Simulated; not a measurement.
# Effective band structure of Li3Sb, part 2 of 2

Aim: the bands of Li3Sb unfolded onto the small cell's zone, to see what the superstructure does to them. Spin–orbit coupling is left out of the bands unless a step names it.

DFT, r2SCAN, plane-wave PAW, default files, scalar-relativistic (the session's first sound run).

So far: The starting structure; Unfolding onto the small cell.

The database entry behind the starting cell is an old determination (1937), so it need not match the best structure at ambient conditions.

### Step 2. Unfolding onto the small cell (continued)

Electrostatic potential energy in the ac plane of the conventional cell at fractional y = 0.000, with atoms of Sb and Li within 0.2 Å of it. With pseudopotentials it is smooth inside the atoms' cores, unlike the true potential.

Ten even steps from '_' (-21 eV) to '@' (8 eV), each cell a mean:
```
____::##@@@@%%++____::##@@@@%%==____
__..++%%@@@@@@##++==**%%@@@@@@##::__
==**%%@@@@@@@@@@%%%%%%@@@@@@@@@@##==
%%@@@@@@@@@@@@@@@@@@@@@@@@@@@@@@@@%%
@@@@@@@@@@@@@@@@@@@@@@@@@@@@@@@@@@@@
@@@@@@@@@@@@@@%%####%%@@@@@@@@@@@@@@
##%%@@@@@@@@%%++::..--##@@@@@@@@%%##
..==%%@@@@@@**..______--%%@@@@%%**::
__..##@@@@%%==____..__..##@@@@%%==__
__::##@@@@%%==________::##@@@@%%++__
==**%%@@@@@@##::____..++%%@@@@@@##++
%%%%@@@@@@@@@@##====**%%@@@@@@@@@@%%
@@@@@@@@@@@@@@@@%%%%@@@@@@@@@@@@@@@@
@@@@@@@@@@@@@@@@@@@@@@@@@@@@@@@@@@@@
##%%@@@@@@@@@@@@@@@@@@@@@@@@@@@@%%##
..--##@@@@@@@@%%####%%@@@@@@@@%%++::
____--%%@@@@%%**::..==%%@@@@@@**..__
..__..##@@@@%%==____..##@@@@%%==____
```
Columns run along a (6.6 Å; values clipped at the 3rd and 97th percentile), rows up along c (6.6 Å), edges of the conventional cell, whose origin can differ from the input's. Atoms in or near the plane, at fractional coordinates: Sb at (0.00, 0.00), Sb at (0.50, 0.50), Li at (0.50, 0.00), Li at (0.00, 0.50).

ELF in the ac plane of the conventional cell at fractional y = 0.000, with atoms of Sb and Li within 0.2 Å of it. It is the smooth field of the valence electrons, not physical close to the nuclei.

Values in units of 1e-1, 10 rows by 16 columns, each cell a mean:
```
0.8 2.1 4.5 6.7 6.0 2.5 0.9 5.0 6.2 2.0 1.1 4.9 6.8 5.6 3.0 1.1
4.8 5.5 6.5 5.9 3.6 2.2 2.1 2.3 2.2 2.2 2.1 2.9 5.1 6.4 5.9 5.0
6.4 6.0 4.4 2.8 2.8 4.6 6.2 6.8 6.8 6.5 5.3 3.5 2.6 3.7 5.5 6.3
1.2 1.2 1.6 3.3 5.8 6.6 5.2 3.9 3.6 4.6 6.1 6.3 4.4 2.3 1.3 1.1
8.4 3.4 1.0 5.1 7.0 5.3 2.5 0.5 0.3 1.5 4.2 6.6 6.3 2.5 1.1 7.0
6.2 2.0 1.1 4.9 6.8 5.6 3.0 1.1 0.8 2.1 4.5 6.7 6.0 2.5 0.9 5.0
2.2 2.2 2.1 2.9 5.1 6.4 5.9 5.0 4.8 5.5 6.5 5.9 3.6 2.2 2.1 2.3
6.8 6.5 5.3 3.5 2.6 3.7 5.5 6.3 6.4 6.0 4.4 2.8 2.8 4.6 6.2 6.8
3.6 4.6 6.1 6.3 4.4 2.3 1.3 1.1 1.2 1.2 1.6 3.3 5.8 6.6 5.2 3.9
0.3 1.5 4.2 6.6 6.3 2.5 1.1 7.0 8.4 3.4 1.0 5.1 7.0 5.3 2.5 0.5
```
Columns run along a (6.6 Å), rows up along c (6.6 Å), edges of the conventional cell, whose origin can differ from the input's. Atoms in or near the plane, at fractional coordinates: Sb at (0.00, 0.00), Sb at (0.50, 0.50), Li at (0.50, 0.00), Li at (0.00, 0.50).

Recipe: projected DOS times atomic cross section and asymmetry factor (unpolarised light, 60° from the beam), occupied states only, Fermi edge at 77 K, a Lorentzian width of 0.1 eV growing by 0.08 eV per eV of binding energy, and a resolution of 0.35 eV. Curves are cut 10 eV under the photon energy, above any shell that the free atom's threshold puts out of reach, or at the lower edge of the window: 11.2 eV at 21.2 eV, 29.4 eV at 60 eV, 29.4 eV at 100 eV, 29.4 eV at 1486.7 eV and 29.4 eV at 5414.7 eV. A star in tables and legends marks shells that hold the states left over by the projection (1.4 % of the filled ones), a stand-in for orbitals that the files don't project on. Matrix elements of the solid and inelastic losses aren't modelled, nor non-dipole terms, which matter above 3 keV.

How the area divides among the shells (%):

```csv
shell,21.2 eV,60 eV,100 eV,1486.7 eV,5414.7 eV
Sb 5s,0.4,0.3,2.7,3.6,12.9
Sb 5p,87.5,0.5,3.1,7.2,17.6
Sb 4d,0.0,98.9,93.1,89.1,69.5
Li 2s,11.7,0.3,1.1,0.0,0.0
```

Cross sections used, in Mb an electron:

```csv
shell,21.2 eV,60 eV,100 eV,1486.7 eV,5414.7 eV
Sb 5s,0.016,0.056,0.037,7.3e-4,6.4e-5
Sb 5p,0.97,0.038,0.016,5.0e-4,3.0e-5
Sb 4d,-,4.8,0.29,0.0043,8.5e-5
Li 2s,0.47,0.060,0.018,1.1e-5,1.7e-7
```

States with weight above 0.08 nearest the zero at Γ of the zone, within the window kept, -3.9 to 3.0 eV (levels that the program groups as degenerate share a row):

```csv
E (eV),"weight, total"
0.00,0.10
2.92,0.28
```

States with weight above 0.08 nearest the zero at H of the zone, within the window kept, -3.9 to 3.0 eV (levels that the program groups as degenerate share a row):

```csv
E (eV),"weight, total"
0.00,0.55
2.92,0.11
```

States with weight above 0.08 nearest the zero at N of the zone, within the window kept, -3.9 to 3.0 eV (levels that the program groups as degenerate share a row):

```csv
E (eV),"weight, total"
-2.16,0.93
1.10,0.28
```

States with weight above 0.08 nearest the zero at P of the zone, within the window kept, -3.9 to 3.0 eV (levels that the program groups as degenerate share a row):

```csv
E (eV),"weight, total"
0.00,1.18
2.92,0.30
```

At this level the gap is 1.10 eV on the path.

### Step 3. With LDA

This step: DFT, LDA, plane-wave PAW, default files, scalar-relativistic.

The run is repeated with LDA on the same cell, to see how much the levels hang on the functional.

Contents of input.yaml:

```yaml
crystal:
  lattice:
    - [0.0, 3.2865, 3.2865]
    - [3.2865, 0.0, 3.2865]
    - [3.2865, 3.2865, 0.0]
  atoms:
    - { symbol: Sb, position: [0.0, 0.0, 0.0] }
    - { symbol: Li, position: [0.5, 0.5, 0.5] }
    - { symbol: Li, position: [0.75, 0.75, 0.75] }
    - { symbol: Li, position: [0.25, 0.25, 0.25] }
kpoints:
  mp_grid: { grid: [10, 10, 10] }
scf:
  occupations: { method: fermi_dirac, width: 0.05 }
  n_extra_bands: 10
hamiltonian:
  xc: lda
  pseudopotentials: { kind: paw }
output:
  forces: true
  stress: true
  eigenstates:
    kpoints:
      - [0.0, 0.0, 0.0]
      - [0.08333333, 0.0, 0.08333333]
      - [0.16666667, 0.0, 0.16666667]
      - [0.25, 0.0, 0.25]
      - [0.33333333, 0.0, 0.33333333]
      - [0.41666667, 0.0, 0.41666667]
      # [... 42 more points ...]
      - [-0.33333333, -0.33333333, 0.0]
      - [-0.41666667, -0.41666667, 0.0]
    e_range: [-9.0, 4.0]
    unfold: { supercell_matrix: [[2, 1, 1], [1, 2, 1], [1, 1, 2]] }
```

Run with:

```
$ dft run input.yaml --threads 4 --pin off --max-ram 10240MiB --backend cpu --events-out ev --progress --plain --runs-dir out
```

Numbers of over 12 decimals in the logs are rounded to 6 here.

What it wrote:

```text
[...]
Crystal: 4 atoms, lattice volume = 70.996 Å³
Basis set: ecut = 420 eV, 1411 PW (Γ)
Bands: 22, of which v1, the nominal top of the filled ones, is band 12 counted from 1 (11 counted from 0)
Symmetry: 48 space group operations
[...]
k-points: 47 of 1000
[...]
SCF iter   1: F=—  HF=-6943.511635 eV  |F-HF|=—  |Δ(HF+E_count)|=         —  Δρ=6.56e-3  dr2=1.10e-2  ethr=1.77e-3  ⟨swp⟩=5.5  Hψ=4802  notcnv=0  defer=7
[...]
SCF iter   6: F=-6943.497412 eV  HF=-6943.497412 eV  |F-HF|=6.82e-10  |Δ(HF+E_count)|=   3.42e-8  Δρ=1.11e-6  dr2=1.56e-9  ethr=4.17e-10  ⟨swp⟩=8.4  Hψ=4536  notcnv=0
SCF 1 converged in 6 iterations: F = -6943.497412 eV  dr2 = 1.56e-9
[...]
NSCF: frozen V_eff on 50 k-points
SCF converged after 6 iterations
Free energy (F): -6943.497412 eV
[...]
Internal energy: -6943.497403 eV  (E = F + TS)
E sigma→0 (E₀):  -6943.497408 eV
Entropy (-TS):   -0.000009 eV (-0.002 meV/atom)
Fermi energy:    5.635509 eV
[...]
--- Stress (GPa, compression-positive) ---
       -2.775998      -0.000000      -0.000000
        0.000000      -2.775998       0.000000
       -0.000000       0.000000      -2.775998
  P = ⅓ Tr σ = -2.7760 GPa (-27.760 kbar)
--- Band table (eV; the first three rows and the last of 47) ---
  k-point 0: bands = [... 8 lower, -4.0756, 5.2268, 5.2268, 5.2268, 7.3976, 8.2079, 8.2079, 8.2079, ... 6 higher]
  k-point 1: bands = [... 8 lower, -4.0261, 4.5244, 5.1335, 5.1335, 7.6250, 8.3802, 8.3802, 8.7339, ... 6 higher]
  k-point 2: bands = [... 8 lower, -3.8876, 3.3944, 4.9359, 4.9359, 7.6308, 8.4016, 8.4016, 9.7470, ... 6 higher]
  k-point 46: bands = [... 8 lower, -3.1820, 2.2783, 2.6205, 2.8097, 7.5305, 9.2044, 9.6210, 10.9808, ... 6 higher]
```

Run time: 1.7 s. Hardware: 4 threads of Arm Neoverse V2, shared host; peak memory 0.38 GiB; 6 s of CPU time.

Numbers from this step:

```
free energy       : -6943.4974 eV
Fermi energy      : 5.636 eV
pressure          : -2.776 GPa
gap on the k-mesh : 0.7327 eV
```

A(k,E), total over k along the path and E. Zero: valence-band maximum.

Ten even steps from '0' (0.00 eV⁻¹) to '9' (1.49 eV⁻¹), each cell a mean:
```
100002012000001111123377703200
100001002300000101112137102000
000010000210000000000000000000
000120000021000000000000000011
000100000000000000001000001001
000000321000000000017610137100
000000213000000000123696412400
010002002200000000001122000510
000001000410000000010000000151
000011000273000000020000000047
001020000014110000010000000012
001310000001410000110000000000
000100000000000002300000000000
000000000000000000000000000000
000000000000000000000000000000
000000000000000000000000000000
000000000000000000000000000000
000000000000000000000000000000
000000000000000000000000000000
000000000000000000000000000000
000000000000000000000000000000
000000000000000000000000000000
```
Columns: k along the path (Å⁻¹) from 0 to 8.88 (not evenly spaced); rows upwards: E (eV) from -8.29 to 2.74.

Peaks of A(k,E) at the labelled points: for each region the eleven nearest the zero at most, each over 6 % of that point's highest, and the highest may be left out; weight and spread sum the levels within three half widths or 0.3 eV, so near peaks share levels. Peaks of the spectral function:

```csv
point,weight on,E (eV),A (1/eV),weight near the peak,rms spread of levels (eV)
Γ,total,0.01,0.212,0.099,0
Γ,total,2.17,0.628,0.295,0
H,total,0.01,1.14,0.538,0
H,total,2.17,0.243,0.111,0
N,total,-2.11,1.977,0.934,0
N,total,0.73,0.591,0.274,0
P,total,0.01,2.51,1.181,0
P,total,2.17,0.746,0.297,0
```

Edge weights, by row:

```csv
state (among the solved points),E (eV),k1,k2,k3,weight
valence top,0.008,0.6875,0.8125,0.75,0.374
valence top,0.008,0.1875,0.3125,0.25,0.374
valence top,0.008,0.4375,0.5625,0.5,0.219
valence top,0.008,0.9375,0.0625,0,0.033
conduction bottom,0.733,0.5,0,0.5,0.274
conduction bottom,0.733,0,0.5,0,0.274
conduction bottom,0.733,0.75,0.25,0.75,0.226
conduction bottom,0.733,0.25,0.75,0.25,0.226
```

Side by side:

```csv
quantity,this run,base run,difference
gap on the k-mesh (eV),0.73268,1.1007,-0.368
```

The two runs differ clearly in the gap on the k-mesh: 0.733 eV against 1.10 eV.

At this level the gap is 0.73 eV on the k-mesh of the self-consistent run, which can miss the band edges. At -2.8 GPa the cell is away from the equilibrium volume of this level: left free, it would shrink.

### Step 4. What came out

```yaml
least_gap_of_the_main_run_on_its_meshes_and_path: 1.10 eV
valence_top_among_the_solved_points: 0.01 eV, weight 0.37 at (0.75, 0.75, 0.81) of the small cell's zone
conduction_bottom_among_the_solved_points: 1.10 eV, weight 0.28 at (0.00, 0.00, 0.50) of the small cell's zone
weight_of_the_stored_levels_near_the_edges_6_ev_each_way_at_most_held_by_levels_of_under_half_a_state: 41 %, in 2.3 levels a point
strongest_listed_peak_within_13_ev_of_the_zero_at_1486p7_ev: 1.9 eV binding, mostly Sb 5p
strongest_listed_peak_within_13_ev_of_the_zero_at_21p2_ev: 1.9 eV binding, mostly Sb 5p
```

What this shows: In Li3Sb, 39 % of the unfolded weight of the stored levels near the edges (6 eV each way at most) lies in levels of weight 0.8 or more, which follow one band of the small cell, and 41 % in levels under 0.5; close or degenerate levels can share a band's weight without a visible splitting, and the cell has a gap of 1.10 eV. At 21.2 eV the valence spectrum has its highest listed peaks within 10.8 eV at 1.9 eV (Sb 5p) and 3.2 eV (Sb 5p). At 1486.7 eV the valence spectrum has its highest listed peaks within 13 eV at 1.9 eV (Sb 5p), 3.2 eV (Sb 5p) and 8.8 eV (Sb 5s), and the deeper Sb 4d line at 28.5 eV is higher still (without the spin–orbit splitting that a measurement shows). The shell named is the one with most of the intensity, cross sections included, not always the one with most states there. In the main run, from 1486.7 eV towards hard X-rays the Sb 5s share grows by 9 points, as its cross section falls more slowly with photon energy than those of the shells it gains on. With LDA, the gap moves from 1.10 to 0.73 eV. Semilocal functionals put filled localised shells such as Sb 4d too near the top of the filled states. Spin–orbit coupling is left out, which matters for the heavy atoms here. Semilocal Kohn–Sham gaps are too small. The small cell is a construct: the lattice that results if the sites told apart by the superstructure are taken as alike. No such crystal need exist. Point labels of the unfolded spectra are those of the small cell's ideal zone; band tables of other cells use their own zones, and a strained cell shifts the points a little. In an ordered cell, fractional weights come from the new period, which folds the small cell's bands onto each other and mixes them.

[Logs are printed without paths, hosts, clocks, repeated set-up lines and the standing remarks that a program may print on its own settings, such as how far it seeks lower states.]

[Hosts, paths, dates, database ids (printed as entryN), source tags and the programs' standing remarks are cut or masked in the printed files.]

[Maps of the electrostatic potential energy from the program leave out the sawtooth potential of an applied field or a dipole correction, so their vacuum need not be flat; work functions include it.]
